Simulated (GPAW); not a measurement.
The V K edge of atom 2 in BaVO3 (Pm-3m), with 6 O at 1.99 Å (octahedral, site symmetry m-3m), was computed in 2 ways: excited-electron core hole (neutral cell) and no core hole. Program and functional: GPAW, LDA + U, Gaussian full width 1.01 eV up to 4 eV, rising linearly to 3.5 eV at 25 eV; cells of 5 and 20 atoms (the run without a hole in the smaller).

Each run is counted from its own lowest empty level or Fermi level and scaled to a mean of 1 over its first 20 eV.

```
E (eV)  run 1  run 2
  -2.0   0.00   0.00
  -1.5   0.00   0.00
  -1.0   0.00   0.00
  -0.5   0.00   0.00
   0.0   0.01   0.00
   0.5   0.01   0.00
   1.0   0.00   0.00
   1.5   0.02   0.02
   2.0   0.05   0.07
   2.5   0.09   0.16
   3.0   0.23   0.24
   3.5   0.38   0.30
   4.0   0.41   0.37
   4.5   0.35   0.33
   5.0   0.20   0.24
   5.5   0.12   0.15
   6.0   0.11   0.10
   6.5   0.18   0.11
   7.0   0.23   0.14
   7.5   0.18   0.18
   8.0   0.12   0.19
   8.5   0.11   0.18
   9.0   0.11   0.16
   9.5   0.11   0.14
  10.0   0.15   0.14
  10.5   0.30   0.17
  11.0   0.58   0.22
  11.5   0.98   0.34
  12.0   1.40   0.63
  12.5   1.75   1.11
  13.0   2.05   1.66
  13.5   2.31   2.10
  14.0   2.44   2.35
  14.5   2.39   2.48
  15.0   2.24   2.60
  15.5   2.12   2.72
  16.0   2.05   2.76
  16.5   2.03   2.63
  17.0   2.06   2.39
  17.5   2.13   2.18
  18.0   2.22   2.11
  18.5   2.28   2.21
  19.0   2.28   2.38
  19.5   2.20   2.50
  20.0   2.07   2.49
  20.5   1.92   2.36
  21.0   1.80   2.16
  21.5   1.76   1.98
  22.0   1.80   1.87
  22.5   1.91   1.85
  23.0   2.03   1.90
  23.5   2.11   1.99
  24.0   2.15   2.09
  24.5   2.15   2.17
  25.0   2.13   2.22
  25.5   2.11   2.25
  26.0   2.10   2.25
  26.5   2.10   2.22
  27.0   2.08   2.18
  27.5   2.03   2.12
  28.0   1.94   2.04
  28.5   1.79   1.94
  29.0   1.63   1.82
  29.5   1.49   1.68
  30.0   1.39   1.56
  30.5   1.35   1.46
  31.0   1.37   1.40
  31.5   1.42   1.37
  32.0   1.46   1.38
```

**Question.** Which run is which?

Run 1: no core hole (area from −2 to 6 eV 1.0, main maxima 4.1 eV (0.41), 7.0 eV (0.23), 14.1 eV (2.44), 18.7 eV (2.29) and 24.2 eV (2.15)). Run 2: excited-electron core hole (neutral cell) (area from −2 to 6 eV 1.0, main maxima 4.1 eV (0.37), 15.9 eV (2.76), 19.7 eV (2.51) and 25.7 eV (2.25)). With each curve scaled to its own mean, the area from −2 to 6 eV with the hole is 1.0 against 1.0, and the centre of weight from −1 to 20 eV moves by +0.3 eV (first and strongest maxima below 20 eV: 4.1 eV (0.41), 7.0 eV (0.23), 14.1 eV (2.44) and 18.7 eV (2.29) without the hole, 4.1 eV (0.37), 15.9 eV (2.76) and 19.7 eV (2.51) with it); the shape changes all the same, by 17 % r.m.s.

What the underlying runs cost (GPAW, LDA+U, spin-polarised, BaVO3, cutoff 500 eV), all on 4 MPI ranks of Arm Neoverse V2, shared host:

| run | atoms | k-mesh | spectrum's k-mesh | empty bands | core hole | wall time |
| --- | --- | --- | --- | --- | --- | --- |
| SCF | 5 | 6×6×6 | – | – | – | 31 s |
| core-level spectrum | 5 | 9×9×9 | 4×4×4 | 46 | – | 31 s |
| core-level spectrum | 20 | 3×3×3 | 3×3×3 | 173 | XCH | 7.1 min |

[Banner, clock and machine lines of the logs are left out without a mark of their own.]

[Logs are printed without paths, hosts, clocks, repeated set-up lines and the standing remarks that a program may print on its own settings, such as how far it seeks lower states.]

[Hosts, paths, dates, database ids (printed as entryN), source tags and the programs' standing remarks are cut or masked in the printed files.]

[Lists of maxima count a maximum above −3 eV only where it reaches 4 % of the highest in the window and stands out from its surroundings by 2 % of it (1.5 % where it reaches 55 %); shoulders and weaker maxima are passed over, and of the rest the first, up to two pre-edge ones and the few strongest are named.]
